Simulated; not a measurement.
# AlN: band edges, effective masses and transport, part 2 of 3

How do electrons and holes move in AlN? Find the band edges, their curvature and the transport coefficients against doping.

DFT LDA, scalar-relativistic, plane waves, PAW.

So far, gap on the ground-state mesh (eV): step 2 (a first look on a coarse mesh) 4.24; step 3 (relaxing cell and atoms, k-mesh 9×9×6, smearing width 0.02 eV) 4.42. The relaxed cell has a = 3.089, c = 4.943 Å (conventional setting).

The database entry behind the starting cell differs from later determinations by our own check (inner coordinate u about 0.002 short), so it need not match the best structure at ambient conditions.

## 5. Band mesh and path

Transport needs the bands over the whole zone. They are solved at fixed density on 18×18×10 points, with empty bands.

Input file input.yaml:

```yaml
crystal:
  lattice:
    - [3.0887565816, 0.0, 0.0]
    - [-1.5443782908, 2.6749416658, 0.0]
    - [0.0, 0.0, 4.9433143071]
  atoms:
    - { symbol: Al, position: [0.3333333333, 0.6666666667, -0.0009915993] }
    - { symbol: Al, position: [0.6666666667, 0.3333333333, 0.4990084007] }
    - { symbol: "N", position: [0.3333333333, 0.6666666667, 0.3809915993] }
    - { symbol: "N", position: [0.6666666667, 0.3333333333, 0.8809915993] }
kpoints:
  mp_grid: { grid: [9, 9, 6] }
  band_path:
    path:
      - [[0.0, 0.0, 0.0], [0.5, 0.0, 0.0], [0.33333333, 0.33333333, 0.0], [0.0, 0.0, 0.0], [0.0, 0.0, 0.5], [0.5, 0.0, 0.5], [0.33333333, 0.33333333, 0.5], [0.0, 0.0, 0.5]]
      - [[0.5, 0.0, 0.5], [0.5, 0.0, 0.0]]
      - [[0.33333333, 0.33333333, 0.0], [0.33333333, 0.33333333, 0.5]]
    npoints: 8
hamiltonian:
  xc: lda
scf:
  occupations: { method: gaussian, width: 0.01 }
  n_extra_bands: 10
output:
  eigenvalues: true
  boltztrap: { nscf_kmesh: [18, 18, 10] }
checkpoint:
  read: start.run
  write: ck
  compress: false
  write_wavefunctions: false
  write_every: 100000
```

Started as:

```console
$ dft run input.yaml --threads 16 --pin off --max-ram 61440MiB --backend cuda --events-out ev --progress --plain --runs-dir out
```

Numbers of over 12 decimals in the logs are rounded to 6 here.

The log of the run:

```text
[...]
GPU FFT provider: cuFFT
GPU libraries: cuBLAS 13.8.1, cuFFT 12.4.0, cuSOLVER 12.3.2
[...]
Crystal: 4 atoms, lattice volume = 40.843 Å³
Basis set: ecut = 420 eV, 785 PW (Γ)
Bands: 18, of which v1, the nominal top of the filled ones, is band 8 counted from 1 (7 counted from 0)
Symmetry: 12 space group operations
[...]
k-points: 48 of 486 (time reversal used)
[...]
GPU buffer pool allocated for 20736 grid points (all kernels)
[...]
SCF iter   1: F=—  HF=-1779.714169 eV  |F-HF|=—  |Δ(HF+E_count)|=         —  Δρ=3.53e-8  dr2=3.29e-13  ethr=6.30e-9  ⟨swp⟩=3.0  Hψ=7584  notcnv=0
eigensolver tolerance schedule: the retry pair's looser diagonalisation over-reported the residual by 3061385.64 of it (diagonalisation noise at an unbounded share of the residual, at the tolerance the schedule requests for it); recorded, not acted on — ethr = c·dr2/N_el stays at c = 1.0e-1
[...]
SCF iter   6: F=-1779.714169 eV  HF=-1779.714169 eV  |F-HF|=2.27e-13  |Δ(HF+E_count)|=  6.82e-13  Δρ=2.32e-10  dr2=9.50e-18  ethr=1.00e-12  ⟨swp⟩=1.0  Hψ=1920  notcnv=0
SCF 1 converged in 6 iterations: F = -1779.714169 eV  dr2 = 9.50e-18
[...]
NSCF: frozen V_eff on 75 k-points, pencils in batches of 32, up to order 80
[...]
SCF converged after 6 iterations
Free energy (F): -1779.714169 eV
[...]
Internal energy: -1779.714169 eV  (E = F + TS)
E sigma→0 (E₀):  -1779.714169 eV
Fermi energy:    9.310080 eV
[...]
--- Band table (eV; the first three rows and the last of 48) ---
  k-point 0: bands = [... 4 lower, 6.2152, 6.8738, 6.8738, 7.1018, 11.5183, 13.8382, 17.7582, 18.2127, ... 6 higher]
  k-point 1: bands = [... 4 lower, 6.2569, 6.5043, 6.8270, 6.8270, 11.9953, 13.9125, 17.5789, 18.1808, ... 6 higher]
  k-point 2: bands = [... 4 lower, 6.3718, 6.3718, 6.7013, 6.7013, 12.9247, 13.9978, 17.2848, 18.2327, ... 6 higher]
  k-point 47: bands = [... 4 lower, 3.1179, 3.1179, 6.2950, 6.2950, 14.4627, 14.4627, 14.9356, 14.9356, ... 6 higher]
```

Elapsed: 1.6 s, on 1 × NVIDIA GB200 with 16 threads of Arm Neoverse V2, shared host; peak memory 0.93 GiB; 2.6 s of CPU time.

The electronic bands at the labelled points (eV, zero at the Fermi level of the run; v1 is the highest filled band, c1 the lowest empty one):

| point | v4 | v3 | v2 | v1 | c1 | c2 | c3 | c4 |
| --- | --- | --- | --- | --- | --- | --- | --- | --- |
| Γ | -3.10 | -2.44 | -2.44 | -2.21 | 2.21 | 4.53 | 8.45 | 8.90 |
| halfway | -4.70 | -3.82 | -2.66 | -2.64 | 4.08 | 5.38 | 5.87 | 7.86 |
| M | -5.63 | -4.35 | -4.04 | -2.92 | 3.53 | 3.53 | 6.07 | 8.07 |
| halfway | -5.38 | -5.28 | -4.13 | -3.78 | 3.21 | 4.88 | 6.71 | 7.85 |
| K | -6.06 | -4.74 | -4.65 | -4.65 | 2.72 | 6.10 | 7.46 | 7.46 |
| halfway | -5.64 | -3.94 | -3.14 | -2.81 | 4.72 | 5.20 | 6.31 | 6.95 |
| Γ | -3.10 | -2.44 | -2.44 | -2.21 | 2.21 | 4.53 | 8.45 | 8.90 |
| halfway | -3.00 | -3.00 | -2.54 | -2.54 | 3.14 | 4.66 | 8.10 | 8.87 |
| A | -2.78 | -2.78 | -2.78 | -2.78 | 4.40 | 4.40 | 8.13 | 8.13 |
| halfway | -3.85 | -3.85 | -3.28 | -3.28 | 4.33 | 4.33 | 7.32 | 7.32 |
| L | -3.71 | -3.71 | -3.60 | -3.60 | 3.07 | 3.07 | 7.01 | 7.01 |
| halfway | -5.04 | -5.04 | -3.16 | -3.16 | 3.92 | 3.92 | 6.96 | 6.96 |
| H | -6.19 | -6.19 | -3.02 | -3.02 | 5.15 | 5.15 | 5.63 | 5.63 |
| halfway | -4.10 | -4.10 | -3.46 | -3.46 | 4.51 | 4.51 | 7.30 | 7.30 |
| A | -2.78 | -2.78 | -2.78 | -2.78 | 4.40 | 4.40 | 8.13 | 8.13 |
| jump to L | -3.71 | -3.71 | -3.60 | -3.60 | 3.07 | 3.07 | 7.01 | 7.01 |
| halfway | -4.83 | -4.17 | -3.44 | -3.17 | 2.81 | 3.64 | 7.11 | 7.29 |
| M | -5.63 | -4.35 | -4.04 | -2.92 | 3.53 | 3.53 | 6.07 | 8.07 |
| jump to K | -6.06 | -4.74 | -4.65 | -4.65 | 2.72 | 6.10 | 7.46 | 7.46 |
| halfway | -6.74 | -5.25 | -3.72 | -3.72 | 3.58 | 5.96 | 6.45 | 6.45 |
| H | -6.19 | -6.19 | -3.02 | -3.02 | 5.15 | 5.15 | 5.63 | 5.63 |

The electronic bands as a text plot (rows in eV, shown from -7.9 to 5.6 only):

```
    5.3 | + +      +   ++++ +                  +                +
    4.8 |+   +           ++  +++++++++        + +  +++++        +
    4.2 |   +++   +     +  +      +   +      +   ++     +      +
    3.6 |  +  ++++     +         +     ++   +            ++++
    3.1 | +       +++ +     +   +        +++              ++  +
    2.5 |+           +       + +                         +   +
    2.0 |                     +
    1.4 |
    0.8 |
    0.3 |
   -0.3 |
   -0.9 |
   -1.4 |
   -2.0 |*                   **
   -2.6 |******          ***********                   **
   -3.1 |**  *****      *** ****** ****     ******* **** ****   *
   -3.7 | ***  *  *    ******    *   *******       ***   ***   *
   -4.3 |    ******** ***   *                      *     **** *
   -4.8 |  **     * ** *   *      *         *     *       *  **
   -5.4 |    *  ****  *  **        **        *   *     **  **  *
   -6.0 |   * **   ******            *        ***   ***      *  *
   -6.5 |    ******   ***             *            *       ** ***
   -7.1 |                              *      *****       *    **
   -7.7 |                               ******           *
         Γ      M    K        Γ   A       L    H       A|L M|K  H
```

The path shows a direct gap of 4.42 eV (valence top at Γ, conduction bottom at Γ).

## 6. Search between mesh points

An extremum need not lie on a mesh point. Small steps around each candidate give slope and curvature, and a Newton step moves towards the true extremum.

input.yaml, the sections that differ from step 5:

```yaml
kpoints:
  mp_grid: { grid: [9, 9, 6] }
output:
  eigenvalues: true
  eigenstates:
    kpoints:
      - [0.0, -0.5, 0.3]
      - [0.031241758, -0.515620879, 0.3]
      - [0.0, -0.472943844, 0.3]
      - [0.0, -0.5, 0.35]
      - [0.022091259, -0.491914038, 0.3]
      - [0.022091259, -0.530177221, 0.3]
      - [0.022091259, -0.511045629, 0.335355339]
      - [0.022091259, -0.511045629, 0.264644661]
      - [0.0, -0.480868409, 0.335355339]
      - [0.0, -0.480868409, 0.264644661]
      - [-0.031241758, -0.484379121, 0.3]
      - [0.0, -0.527056156, 0.3]
      - [0.0, -0.5, 0.25]
      - [-0.022091259, -0.508085962, 0.3]
      - [-0.022091259, -0.469822779, 0.3]
      - [-0.022091259, -0.488954371, 0.264644661]
      - [-0.022091259, -0.488954371, 0.335355339]
      - [0.0, -0.519131591, 0.264644661]
      - [0.0, -0.519131591, 0.335355339]
# crystal, hamiltonian, scf, checkpoint: as in step 5
```

The log of the run:

```text
[...]
GPU FFT provider: cuFFT
GPU libraries: cuBLAS 13.8.1, cuFFT 12.4.0, cuSOLVER 12.3.2
[...]
Crystal: 4 atoms, lattice volume = 40.843 Å³
Basis set: ecut = 420 eV, 785 PW (Γ)
Bands: 18, of which v1, the nominal top of the filled ones, is band 8 counted from 1 (7 counted from 0)
Symmetry: 12 space group operations
[...]
k-points: 48 of 486 (time reversal used)
[...]
GPU buffer pool allocated for 20736 grid points (all kernels)
[...]
SCF iter   6: F=-1779.714169 eV  HF=-1779.714169 eV  |F-HF|=2.27e-13  |Δ(HF+E_count)|=  6.82e-13  Δρ=2.32e-10  dr2=9.50e-18  ethr=1.00e-12  ⟨swp⟩=1.0  Hψ=1920  notcnv=0
SCF 1 converged in 6 iterations: F = -1779.714169 eV  dr2 = 9.50e-18
[...]
SCF converged after 6 iterations
Free energy (F): -1779.714169 eV
[...]
Internal energy: -1779.714169 eV  (E = F + TS)
E sigma→0 (E₀):  -1779.714169 eV
Fermi energy:    9.310080 eV
[...]
--- Band table (eV; the first three rows and the last of 48) ---
  k-point 0: bands = [... 4 lower, 6.2152, 6.8738, 6.8738, 7.1018, 11.5183, 13.8382, 17.7582, 18.2127, ... 6 higher]
  k-point 1: bands = [... 4 lower, 6.2569, 6.5043, 6.8270, 6.8270, 11.9953, 13.9125, 17.5789, 18.1808, ... 6 higher]
  k-point 2: bands = [... 4 lower, 6.3718, 6.3718, 6.7013, 6.7013, 12.9247, 13.9978, 17.2848, 18.2327, ... 6 higher]
  k-point 47: bands = [... 4 lower, 3.1179, 3.1179, 6.2950, 6.2950, 14.4627, 14.4627, 14.9356, 14.9356, ... 6 higher]
```

Wall time 1.4 s (1 × NVIDIA GB200 with 16 threads); peak memory 0.93 GiB.

## 7. Locating the extrema

input.yaml, the sections that differ from step 6:

```yaml
output:
  eigenvalues: true
  eigenstates:
    kpoints:
      - [0.0, -0.5, 0.333948986]
      - [0.010413919, -0.50520696, 0.333948986]
      - [0.0, -0.490981281, 0.333948986]
      - [0.0, -0.5, 0.350615653]
      - [0.007363753, -0.497304679, 0.333948986]
      - [0.007363753, -0.510059074, 0.333948986]
      - [0.007363753, -0.503681876, 0.345734099]
      - [0.007363753, -0.503681876, 0.322163873]
      - [0.0, -0.493622803, 0.345734099]
      - [0.0, -0.493622803, 0.322163873]
      - [-0.010413919, -0.49479304, 0.333948986]
      - [0.0, -0.509018719, 0.333948986]
      - [0.0, -0.5, 0.317282319]
      - [-0.007363753, -0.502695321, 0.333948986]
      - [-0.007363753, -0.489940926, 0.333948986]
      - [-0.007363753, -0.496318124, 0.322163873]
      - [-0.007363753, -0.496318124, 0.345734099]
      - [0.0, -0.506377197, 0.322163873]
      - [0.0, -0.506377197, 0.345734099]
# crystal, kpoints, hamiltonian, scf, checkpoint: as in step 6
```

The log of the run:

```text
[...]
GPU FFT provider: cuFFT
GPU libraries: cuBLAS 13.8.1, cuFFT 12.4.0, cuSOLVER 12.3.2
[...]
Crystal: 4 atoms, lattice volume = 40.843 Å³
Basis set: ecut = 420 eV, 785 PW (Γ)
Bands: 18, of which v1, the nominal top of the filled ones, is band 8 counted from 1 (7 counted from 0)
Symmetry: 12 space group operations
[...]
k-points: 48 of 486 (time reversal used)
[...]
--- Band table (eV; the first three rows and the last of 48) ---
  k-point 0: bands = [... 4 lower, 6.2152, 6.8738, 6.8738, 7.1018, 11.5183, 13.8382, 17.7582, 18.2127, ... 6 higher]
  k-point 1: bands = [... 4 lower, 6.2569, 6.5043, 6.8270, 6.8270, 11.9953, 13.9125, 17.5789, 18.1808, ... 6 higher]
  k-point 2: bands = [... 4 lower, 6.3718, 6.3718, 6.7013, 6.7013, 12.9247, 13.9978, 17.2848, 18.2327, ... 6 higher]
  k-point 47: bands = [... 4 lower, 3.1179, 3.1179, 6.2950, 6.2950, 14.4627, 14.4627, 14.9356, 14.9356, ... 6 higher]
[key lines of the parts left out:]
SCF converged after 6 iterations
Free energy (F): -1779.714169 eV
Fermi energy:    9.310080 eV
```

Elapsed: 1.4 s, on 1 × NVIDIA GB200 with 16 threads; peak memory 0.9 GiB.

## 8. Effective masses

Central differences along 13 directions give the curvature at each extremum. Two step lengths are used, which the caption names.

input.yaml, the sections that differ from step 7:

```yaml
output:
  eigenvalues: true
  eigenstates:
    kpoints:
      - [0.0, 0.0, 0.0]
      - [0.003932727, -0.001966364, 0.0]
      - [0.0, 0.003405842, 0.0]
      - [0.0, 0.0, 0.006294023]
      - [0.002780858, 0.001017865, 0.0]
      - [0.002780858, -0.003798723, 0.0]
      - [0.002780858, -0.001390429, 0.004450547]
      - [0.002780858, -0.001390429, -0.004450547]
      [... 204 more points cut here ...]
# crystal, kpoints, hamiltonian, scf, checkpoint: as in step 7
```

The log of the run:

```text
[...]
GPU FFT provider: cuFFT
GPU libraries: cuBLAS 13.8.1, cuFFT 12.4.0, cuSOLVER 12.3.2
[...]
Crystal: 4 atoms, lattice volume = 40.843 Å³
Basis set: ecut = 420 eV, 785 PW (Γ)
Bands: 18, of which v1, the nominal top of the filled ones, is band 8 counted from 1 (7 counted from 0)
Symmetry: 12 space group operations
[...]
k-points: 48 of 486 (time reversal used)
[...]
GPU buffer pool allocated for 20736 grid points (all kernels)
[...]
SCF iter   6: F=-1779.714169 eV  HF=-1779.714169 eV  |F-HF|=2.27e-13  |Δ(HF+E_count)|=  6.82e-13  Δρ=2.32e-10  dr2=9.50e-18  ethr=1.00e-12  ⟨swp⟩=1.0  Hψ=1920  notcnv=0
SCF 1 converged in 6 iterations: F = -1779.714169 eV  dr2 = 9.50e-18
[...]
SCF converged after 6 iterations
Free energy (F): -1779.714169 eV
[...]
Internal energy: -1779.714169 eV  (E = F + TS)
E sigma→0 (E₀):  -1779.714169 eV
Fermi energy:    9.310080 eV
[...]
--- Band table (eV; the first three rows and the last of 48) ---
  k-point 0: bands = [... 4 lower, 6.2152, 6.8738, 6.8738, 7.1018, 11.5183, 13.8382, 17.7582, 18.2127, ... 6 higher]
  k-point 1: bands = [... 4 lower, 6.2569, 6.5043, 6.8270, 6.8270, 11.9953, 13.9125, 17.5789, 18.1808, ... 6 higher]
  k-point 2: bands = [... 4 lower, 6.3718, 6.3718, 6.7013, 6.7013, 12.9247, 13.9978, 17.2848, 18.2327, ... 6 higher]
  k-point 47: bands = [... 4 lower, 3.1179, 3.1179, 6.2950, 6.2950, 14.4627, 14.4627, 14.9356, 14.9356, ... 6 higher]
```

The job ended after 2.2 s (1 × NVIDIA GB200 with 16 threads; peak memory 0.93 GiB).

Numbers from this step:

| Item | Value |
| --- | --- |
| gap | 4.417 eV |
| least direct gap at the extrema | 4.417 eV |

Principal masses from central differences at 0.008 and 0.03 1/Å; none where several bands meet, where no mass tensor could be fitted or where the gap at the point is too small for a parabola. Band extrema:

| band | point | k1 | k2 | k3 | valleys in the zone | degeneracy | E - E_VBM (eV) | direct gap there (eV) | m1 (m_e) | m2 (m_e) | m3 (m_e) | DOS mass of one valley (m_e) | conductivity mass (m_e) | non-parabolicity (1/eV) |
| --- | --- | --- | --- | --- | --- | --- | --- | --- | --- | --- | --- | --- | --- | --- |
| conduction | (0,0,0) | 0 | 0 | 0 | 1 | 1 | 4.417 | 4.417 | 0.309 | 0.32 | 0.32 | 0.316 | 0.316 | - |
| conduction | (0.33,0.33,0) | 0.3333 | 0.3333 | 0 | 2 | 1 | 4.924 | 7.366 | 0.388 | 0.63 | 0.63 | 0.536 | 0.522 | - |
| conduction | (0,-0.5,0.33) | 0 | -0.5 | 0.3337 | 6 | 1 | 4.916 | 6.021 | 0.405 | 0.451 | 0.816 | 0.53 | 0.507 | - |
| valence | (0,0,0) | 0 | 0 | 0 | 1 | 1 | 0 | 4.417 | 0.255 | 4.59 | 4.59 | 1.75 | 0.687 | - |

Cartesian directions of the cell. Directional masses, by row:

| band | point | branch from the edge | offset from the edge (eV) | m along 100 (m_e) | m along 010 (m_e) | m along 001 (m_e) | m along 110 (m_e) | m along 101 (m_e) | m along 011 (m_e) | m along 111 (m_e) |
| --- | --- | --- | --- | --- | --- | --- | --- | --- | --- | --- |
| conduction | (0,0,0) | 1 | 0 | 0.32 | 0.32 | 0.309 | 0.32 | 0.314 | 0.314 | 0.316 |
| conduction | (0.33,0.33,0) | 1 | 0 | 0.632 | 0.632 | 0.39 | 0.632 | 0.479 | 0.479 | 0.52 |
| conduction | (0,-0.5,0.33) | 1 | 0 | 0.451 | 0.816 | 0.405 | 0.581 | 0.427 | 0.541 | 0.507 |
| valence | (0,0,0) | 1 | 0 | 4.41 | 4.41 | 0.254 | 4.41 | 0.481 | 0.481 | 0.697 |

The refined gap is 4.417 eV, within a few meV of the value on the ground-state mesh.

[end of part 2 of 3]

[Launcher and loader lines and one remark on files are left out of these logs.]

[Logs are printed without paths, hosts, clocks, repeated set-up lines and the standing remarks that a program may print on its own settings, such as how far it seeks lower states.]

[Hosts, paths, dates, database ids (printed as entryN), source tags and the programs' standing remarks are cut or masked in the printed files.]
